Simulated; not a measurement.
# BaZnPF: convergence and level of theory in optics

How far do the settings move the optical read-outs of BaZnPF?

Program: an electronic-structure code. Level of theory: DFT, PBE, plane-wave PAW, default files, scalar-relativistic, independent-particle optical response without local fields. Results are calculated unless marked as measured.

### 1. The starting structure

Symmetry: P4/nmm, No. 129, tetragonal system. Conventional cell: a = 4.156 Å, b = 4.156 Å, c = 9.457 Å, α = 90.00°, β = 90.00°, γ = 90.00°. Ba has 4 F at 2.62 Å and 4 P at 3.41 Å nearest. Nearest to Zn lie 4 P at 2.51 Å. P has 4 Zn at 2.51 Å and 4 Ba at 3.41 Å nearest. Nearest to F lie 4 Ba at 2.62 Å. Farther neighbours and most contacts between anions are not listed.

### 2. Spectrum

With the density converged, the vertical transitions are summed over the zone.

The input, input.yaml:

```yaml
crystal:
  lattice:
    - [4.15634, 0.0, 0.0]
    - [0.0, 4.15634, 0.0]
    - [0.0, 0.0, 9.45743]
  atoms:
    - { symbol: Ba, position: [0.0, 0.5, 0.66823] }
    - { symbol: Ba, position: [0.5, 0.0, 0.33177] }
    - { symbol: Zn, position: [0.0, 0.0, 0.0] }
    - { symbol: Zn, position: [0.5, 0.5, 0.0] }
    - { symbol: P, position: [0.5, 0.0, 0.8509] }
    - { symbol: P, position: [0.0, 0.5, 0.1491] }
    - { symbol: F, position: [0.0, 0.0, 0.5] }
    - { symbol: F, position: [0.5, 0.5, 0.5] }
kpoints:
  mp_grid: { grid: [6, 6, 3] }
scf:
  occupations: { method: fixed }
hamiltonian:
  xc: pbe
  pseudopotentials: { kind: paw }
output:
  optics:
    e_range: [0, 14]
    de: 0.05
    sigma: 0.1
    nscf_kmesh: { grid: [6, 6, 4] }
    bands: { spectra_wanted_up_to: 14 }
```

Launch:

```
dft run input.yaml --threads 4 --pin off --max-ram 8192MiB --backend cpu --events-out ev --progress --plain --runs-dir out
```

Numbers of over 12 decimals in the logs are rounded to 6 here.

Log:

```text
[...]
Crystal: 8 atoms, lattice volume = 163.379 Å³
Basis set: ecut = 420 eV, 3159 PW (Γ)
Bands: 42, of which v1, the nominal top of the filled ones, is band 34 counted from 1 (33 counted from 0)
[...]
Space group: P4/nmm (ITA 129), of the structure as read, at distance tolerance 5.5e-5 Å
k-points: 20 of 108
[...]
preconditioner: auto → Resta (q_TF=auto, 2.357 Å⁻¹)  ε∞=5.5  [insulator: Δε(μ)=0.418 eV  Ē_g=10.622 eV  n_scr=38 (ndim 8)  ℏωp=22.5 eV  f_vac=0.011  ε∞_Penn≈5.5]
[...]
SCF 1 converged in 11 iterations: F = -21674.910945 eV  dr2 = 7.17e-12
[...]
SCF converged after 11 iterations
Free energy (F): -21674.910945 eV
[...]
Fermi energy:    8.481823 eV
[...]
(head of the table of spectra)
# eps_inf(xx yy zz) = 8.840115 8.840115 6.904692
# eps_inf_bands = all
# eps_inf_summed_bands(xx yy zz) = 8.740213 8.740213 6.803108
# eps_inf_completed(xx yy zz) = 8.840115 8.840115 6.904692
# k_sum = mesh_cells
# eps2_relative_error = 0.0023
# eps_inf_relative_error = 0.0037
# f_sum_n_eff(xx yy zz) = 36.938767 36.938767 36.826369 of n_electrons = 68.000000
# f_sum_n_eff_momentum_only(xx yy zz) = 34.262605 34.262605 34.152746
# n_bands = 88
# n_bands_set_by = photon_energy
# valid_up_to_ev = 17.907782
# evaluated_top_ev = 47.100000
# all_electron_strengths = true
# band_completion = completed
# lanczos_steps = 10
# wanted_up_to_ev = 14.000000
# change_inside_cells = 0.0005 (estimated)
```

Wall time 42 s (4 threads of AMD EPYC 9R14 (Zen 4), shared host); peak memory 2.2 GiB; 2.7 min of CPU time.

This step gave:

```
electronic dielectric constant ε∞, mean over x, y and z (by symmetry where fewer were run)                                                          : 8.195
absorption onset, first axis (α over 10⁴ cm⁻¹, or the direct gap if that lies higher)                                                               : 1.841 eV
main peak of Im epsilon, first axis                                                                                                                 : 3.272 eV
photocurrent from vertical transitions in a film 500 nm thick on a perfect mirror (two passes), AM1.5G, no front reflection, all carriers collected : 24.64 mA/cm²
least direct gap on the mesh                                                                                                                        : 0.4397 eV
bands summed                                                                                                                                        : 88
spectra valid up to                                                                                                                                 : 17.91 eV
program's estimate of the k-sum error in Im epsilon                                                                                                 : 0.23 %
electrons in the f-sum                                                                                                                              : 36.94
```

Table of Im ε by photon energy; read off at these points:

| photon energy (eV) | E ∥ x or y | E ∥ z |
| --- | --- | --- |
| 0.00 | 0 | 0 |
| 0.50 | 0.0105 | 6.7e-4 |
| 1.00 | 0.0102 | 0.00272 |
| 1.50 | 0.155 | 0.00646 |
| 2.00 | 1.04 | 0.0395 |
| 2.50 | 3.64 | 0.165 |
| 3.00 | 15.8 | 2.43 |
| 3.25 | 22.0 | 3.10 |
| 3.50 | 12.9 | 4.00 |
| 4.00 | 8.35 | 18.6 |
| 4.50 | 12.2 | 15.5 |
| 4.85 | 12.3 | 10.2 |
| 5.00 | 11.3 | 9.13 |
| 5.50 | 5.87 | 7.47 |
| 6.00 | 3.60 | 5.11 |
| 6.50 | 2.23 | 2.70 |
| 7.00 | 2.41 | 1.93 |
| 7.50 | 1.79 | 2.19 |
| 8.00 | 1.90 | 2.34 |
| 8.50 | 1.44 | 1.53 |
| 9.00 | 1.54 | 2.23 |
| 9.50 | 1.90 | 1.96 |
| 10.00 | 2.52 | 2.58 |
| 10.50 | 1.71 | 2.67 |
| 11.00 | 1.31 | 2.06 |
| 11.50 | 1.14 | 1.32 |
| 12.00 | 1.09 | 0.996 |
| 12.50 | 1.12 | 1.17 |
| 13.00 | 0.998 | 1.14 |
| 13.50 | 0.984 | 1.06 |
| 14.00 | 0.829 | 0.900 |

The most distinct maxima of the Im ε (E ∥ x or y) lie at 3.25 and 4.85 eV, the highest at 3.25 eV. 

### 3. Functional LDA

The cell stays as it is, so only the potential changes with the functional.

This step: DFT, LDA, plane-wave PAW, default files, scalar-relativistic, independent-particle optical response without local fields.

Edit input.yaml of step 2 so:

```diff
@@ -19,3 +19,3 @@
 hamiltonian:
-  xc: pbe
+  xc: lda
   pseudopotentials: { kind: paw }
```

Log:

```text
[...]
Crystal: 8 atoms, lattice volume = 163.379 Å³
Basis set: ecut = 420 eV, 3159 PW (Γ)
Bands: 42, of which v1, the nominal top of the filled ones, is band 34 counted from 1 (33 counted from 0)
[...]
k-points: 20 of 108
[...]
SCF 1 converged in 11 iterations: F = -21100.939397 eV  dr2 = 8.20e-12
[...]
SCF converged after 11 iterations
Free energy (F): -21100.939397 eV
[...]
Fermi energy:    8.199442 eV
[...]
(head of the table of spectra)
# eps_inf(xx yy zz) = 9.446476 9.446476 7.263357
# eps_inf_bands = all
# eps_inf_summed_bands(xx yy zz) = 9.346983 9.346983 7.162080
# eps_inf_completed(xx yy zz) = 9.446476 9.446476 7.263357
# k_sum = mesh_cells
# eps2_relative_error = 0.0022
# eps_inf_relative_error = 0.0037
# f_sum_n_eff(xx yy zz) = 37.038521 37.038521 36.919776 of n_electrons = 68.000000
# f_sum_n_eff_momentum_only(xx yy zz) = 34.433095 34.433095 34.312008
# n_bands = 88
# n_bands_set_by = photon_energy
# valid_up_to_ev = 17.574642
# evaluated_top_ev = 46.950000
# all_electron_strengths = true
# band_completion = completed
# lanczos_steps = 10
# wanted_up_to_ev = 14.000000
# change_inside_cells = 0.0005 (estimated)
```

The job ended after 42 s (4 threads; peak memory 2.2 GiB).

Read-outs, printed or worked out from the files:

```
electronic dielectric constant ε∞, mean over x, y and z (by symmetry where fewer were run)                                                          : 8.719
absorption onset, first axis (α over 10⁴ cm⁻¹, or the direct gap if that lies higher)                                                               : 1.695 eV
main peak of Im epsilon, first axis                                                                                                                 : 3.15 eV
photocurrent from vertical transitions in a film 500 nm thick on a perfect mirror (two passes), AM1.5G, no front reflection, all carriers collected : 29.08 mA/cm²
least direct gap on the mesh                                                                                                                        : 0.2680 eV
spectra valid up to                                                                                                                                 : 17.57 eV
program's estimate of the k-sum error in Im epsilon                                                                                                 : 0.22 %
electrons in the f-sum                                                                                                                              : 37.04
```

The runs together, line E ∥ x or y. The Im ε, E ∥ x or y by photon energy; read off at these points:

| photon energy (eV) | base run | functional LDA |
| --- | --- | --- |
| 0.00 | 0 | 0 |
| 0.50 | 0.0105 | 0.0170 |
| 1.00 | 0.0102 | 0.0400 |
| 1.50 | 0.155 | 0.204 |
| 2.00 | 1.04 | 1.64 |
| 2.50 | 3.64 | 5.79 |
| 3.00 | 15.8 | 19.1 |
| 3.15 | 18.8 | 23.0 |
| 3.25 | 22.0 | 19.4 |
| 3.50 | 12.9 | 10.4 |
| 4.00 | 8.35 | 9.34 |
| 4.50 | 12.2 | 12.4 |
| 4.85 | 12.3 | 11.7 |
| 5.00 | 11.3 | 9.81 |
| 5.50 | 5.87 | 5.45 |
| 6.00 | 3.60 | 3.38 |
| 6.50 | 2.23 | 2.17 |
| 7.00 | 2.41 | 2.30 |
| 7.50 | 1.79 | 1.89 |
| 8.00 | 1.90 | 1.85 |
| 8.50 | 1.44 | 1.51 |
| 9.00 | 1.54 | 1.62 |
| 9.50 | 1.90 | 2.06 |
| 10.00 | 2.52 | 2.55 |
| 10.50 | 1.71 | 1.63 |
| 11.00 | 1.31 | 1.27 |
| 11.50 | 1.14 | 1.15 |
| 12.00 | 1.09 | 1.11 |
| 12.50 | 1.12 | 1.12 |
| 13.00 | 0.998 | 1.05 |
| 13.50 | 0.984 | 0.979 |
| 14.00 | 0.829 | 0.858 |

ε∞ goes from 8.19 to 8.72, the least direct gap goes from 0.440 to 0.268 eV, the onset goes from 1.84 to 1.70 eV and the main peak goes from 3.27 to 3.15 eV, at about the same cost.

### 4. Functional r2SCAN

r2SCAN is a meta-GGA; through the kinetic-energy density it tends to open gaps somewhat over a GGA.

This step: DFT, r2SCAN, plane-wave PAW, default files, scalar-relativistic, independent-particle optical response without local fields.

Edit input.yaml of step 3 so:

```diff
@@ -19,3 +19,3 @@
 hamiltonian:
-  xc: lda
+  xc: r2scan
   pseudopotentials: { kind: paw }
```

Log:

```text
[...]
Crystal: 8 atoms, lattice volume = 163.379 Å³
Basis set: ecut = 500 eV, 4163 PW (Γ), exchange–correlation on 128×128×288 points (64 copies of the dense FFT grid, shifted against one another)
Bands: 42, of which v1, the nominal top of the filled ones, is band 34 counted from 1 (33 counted from 0)
[...]
k-points: 20 of 108
[...]
SCF 1 converged in 13 iterations: F = -21729.173121 eV  dr2 = 6.58e-13
[...]
SCF converged after 13 iterations
Free energy (F): -21729.173121 eV
[...]
Fermi energy:    8.316878 eV
[...]
(head of the table of spectra)
# eps_inf(xx yy zz) = 7.627107 7.627107 6.187084
# eps_inf_bands = all
# eps_inf_summed_bands(xx yy zz) = 7.531732 7.531732 6.089754
# eps_inf_completed(xx yy zz) = 7.627107 7.627107 6.187084
# k_sum = mesh_cells
# eps2_relative_error = 0.0024
# eps_inf_relative_error = 0.0038
# f_sum_n_eff(xx yy zz) = 38.532536 38.532536 38.408431 of n_electrons = 68.000000
# f_sum_n_eff_momentum_only(xx yy zz) = 32.564735 32.564735 32.435464
# n_bands = 88
# n_bands_set_by = photon_energy
# valid_up_to_ev = 18.808939
# evaluated_top_ev = 49.050000
# all_electron_strengths = true
# band_completion = completed
# lanczos_steps = 10
# wanted_up_to_ev = 14.000000
# change_inside_cells = 0.0005 (estimated)
```

The job ended after 62 s (4 threads; peak memory 2.8 GiB).

Read-outs, printed or worked out from the files:

| Quantity | Value |
| --- | --- |
| electronic dielectric constant ε∞, mean over x, y and z (by symmetry where fewer were run) | 7.147 |
| absorption onset, first axis (α over 10⁴ cm⁻¹, or the direct gap if that lies higher) | 2.164 eV |
| main peak of Im epsilon, first axis | 3.654 eV |
| photocurrent from vertical transitions in a film 500 nm thick on a perfect mirror (two passes), AM1.5G, no front reflection, all carriers collected | 16.45 mA/cm² |
| least direct gap on the mesh | 0.7294 eV |
| spectra valid up to | 18.81 eV |
| program's estimate of the k-sum error in Im epsilon | 0.24 % |
| electrons in the f-sum | 38.53 |

The runs together, line E ∥ x or y. The Im ε, E ∥ x or y by photon energy; read off at these points:

| photon energy (eV) | base run | functional r2SCAN |
| --- | --- | --- |
| 0.250 | 0 | 0 |
| 0.500 | 0.0105 | 0 |
| 0.750 | 0.00804 | 0.00333 |
| 1.000 | 0.0102 | 0.00580 |
| 1.250 | 0.0674 | 0.00505 |
| 1.500 | 0.155 | 0.0425 |
| 1.750 | 0.204 | 0.112 |
| 2.000 | 1.04 | 0.138 |
| 2.250 | 1.99 | 0.593 |
| 2.500 | 3.64 | 1.37 |
| 2.750 | 8.24 | 2.16 |
| 3.000 | 15.8 | 3.64 |
| 3.250 | 22.0 | 10.7 |
| 3.500 | 12.9 | 16.0 |
| 3.650 | 9.72 | 20.3 |
| 3.750 | 8.51 | 17.4 |
| 4.000 | 8.35 | 9.56 |
| 4.250 | 11.7 | 7.83 |
| 4.500 | 12.2 | 8.60 |
| 4.750 | 12.0 | 11.5 |
| 4.850 | 12.3 | 11.5 |
| 5.000 | 11.3 | 11.3 |
| 5.250 | 8.06 | 11.4 |
| 5.500 | 5.87 | 9.61 |
| 5.750 | 4.80 | 7.01 |
| 6.000 | 3.60 | 5.18 |
| 6.250 | 2.68 | 4.37 |
| 6.500 | 2.23 | 3.20 |
| 6.750 | 1.96 | 2.47 |
| 7.000 | 2.41 | 2.13 |
| 7.250 | 1.63 | 1.96 |
| 7.500 | 1.79 | 2.23 |
| 7.750 | 2.01 | 1.44 |
| 8.000 | 1.90 | 1.69 |
| 8.250 | 1.46 | 1.70 |
| 8.500 | 1.44 | 1.82 |
| 8.750 | 1.62 | 1.51 |
| 9.000 | 1.54 | 1.28 |
| 9.250 | 1.70 | 1.55 |
| 9.500 | 1.90 | 1.49 |
| 9.750 | 2.27 | 1.54 |
| 10.000 | 2.52 | 1.61 |
| 10.250 | 2.16 | 1.86 |
| 10.500 | 1.71 | 2.13 |
| 10.750 | 1.40 | 2.27 |
| 11.000 | 1.31 | 1.88 |
| 11.250 | 1.14 | 1.54 |
| 11.500 | 1.14 | 1.36 |
| 11.750 | 1.09 | 1.23 |
| 12.000 | 1.09 | 1.09 |
| 12.250 | 1.08 | 1.08 |
| 12.500 | 1.12 | 1.00 |
| 12.750 | 1.03 | 0.993 |
| 13.000 | 0.998 | 1.06 |
| 13.250 | 1.07 | 1.02 |
| 13.500 | 0.984 | 0.930 |
| 13.750 | 0.957 | 0.897 |
| 14.000 | 0.829 | 0.955 |

ε∞ goes from 8.19 to 7.15, the least direct gap goes from 0.440 to 0.729 eV, the onset goes from 1.84 to 2.16 eV and the main peak goes from 3.27 to 3.65 eV, at 1.5 times the base run's time.

### 5. Static response with local fields, r2SCAN

A static field by perturbation theory: the induced potential is included, and the Born charges come with it.

This step: DFT, r2SCAN, plane-wave PAW, default files, scalar-relativistic, static field response by perturbation theory with local fields.

Edit input.yaml of step 4 so:

```diff
@@ -21,8 +21,2 @@
   pseudopotentials: { kind: paw }
-output:
-  optics:
-    e_range: [0, 14]
-    de: 0.05
-    sigma: 0.1
-    nscf_kmesh: { grid: [6, 6, 4] }
-    bands: { spectra_wanted_up_to: 14 }
+dielectric: {}
```

Log:

```text
[...]
Crystal: 8 atoms, lattice volume = 163.379 Å³
Basis set: ecut = 500 eV, 4163 PW (Γ), exchange–correlation on 128×128×288 points (64 copies of the dense FFT grid, shifted against one another)
Bands: 42, of which v1, the nominal top of the filled ones, is band 34 counted from 1 (33 counted from 0)
[...]
k-points: 40 of 108 (irreducible under 2 space group operations, time reversal used)
[...]
SCF 1 converged in 11 iterations: F = -21729.173121 eV  dr2 = 4.26e-11
[...]
DFPT response loops at Γ: preconditioner auto → Resta (q_TF=auto, 2.357 Å⁻¹)  ε∞=9.1 (no band partly filled); β = 1.00, the filter's whole step (`scf.mixing.beta` (0.50) is not read by the response loops at its default; to damp them type it under 1.00, their step now; it binds the ground state too); Broyden in place of MSR1
[...]
Bands: 35, of which v1, the nominal top of the filled ones, is band 34 counted from 1 (33 counted from 0)
k-points: 45 of 600
[...]
SCF 1 converged in 6 iterations: F = -21728.856786 eV  dr2 = 1.71e-8
[...]
SCF converged after 11 iterations
Free energy (F): -21729.173121 eV
[...]
Fermi energy:    8.316879 eV
[...]
ε∞ (high-frequency dielectric tensor):
[...]
solved inside a basis spanned on kpoints, on 10×10×6 k-points, its susceptibility summed on 14×14×6: ε∞ is read to err by 6.3e-2, Z* by 4.2e-2 e (field_mesh: kpoints solves on kpoints); Z* is corrected for what the basis lacks
```

The job ended after 96 s (4 threads; peak memory 2.8 GiB; 6 min of CPU time).

Numbers from this step:

* electronic dielectric constant ε∞, mean over x, y and z (by symmetry where fewer were run): 6.413

ε∞ with local fields:

```
7.37 0.00 0.00
0.00 7.37 0.00
0.00 0.00 4.50
```

Diagonal elements. Born, by row:

| atom | Z*xx (e) | Z*yy (e) | Z*zz (e) |
| --- | --- | --- | --- |
| Ba1 | 2.664 | 2.664 | 3.621 |
| Ba2 | 2.664 | 2.664 | 3.621 |
| Zn3 | 2.269 | 2.269 | 0.492 |
| Zn4 | 2.269 | 2.269 | 0.492 |
| P5 | -3.527 | -3.527 | -1.561 |
| P6 | -3.527 | -3.527 | -1.561 |
| F7 | -1.406 | -1.406 | -2.552 |
| F8 | -1.406 | -1.406 | -2.552 |

The principal values of the ε∞ with local fields are 4.50, 7.37 and 7.37.

[end of part 1 of 2]

[Logs are printed without paths, hosts, clocks, repeated set-up lines and the standing remarks that a program may print on its own settings, such as how far it seeks lower states.]

[Hosts, paths, dates, database ids (printed as entryN), source tags and the programs' standing remarks are cut or masked in the printed files.]
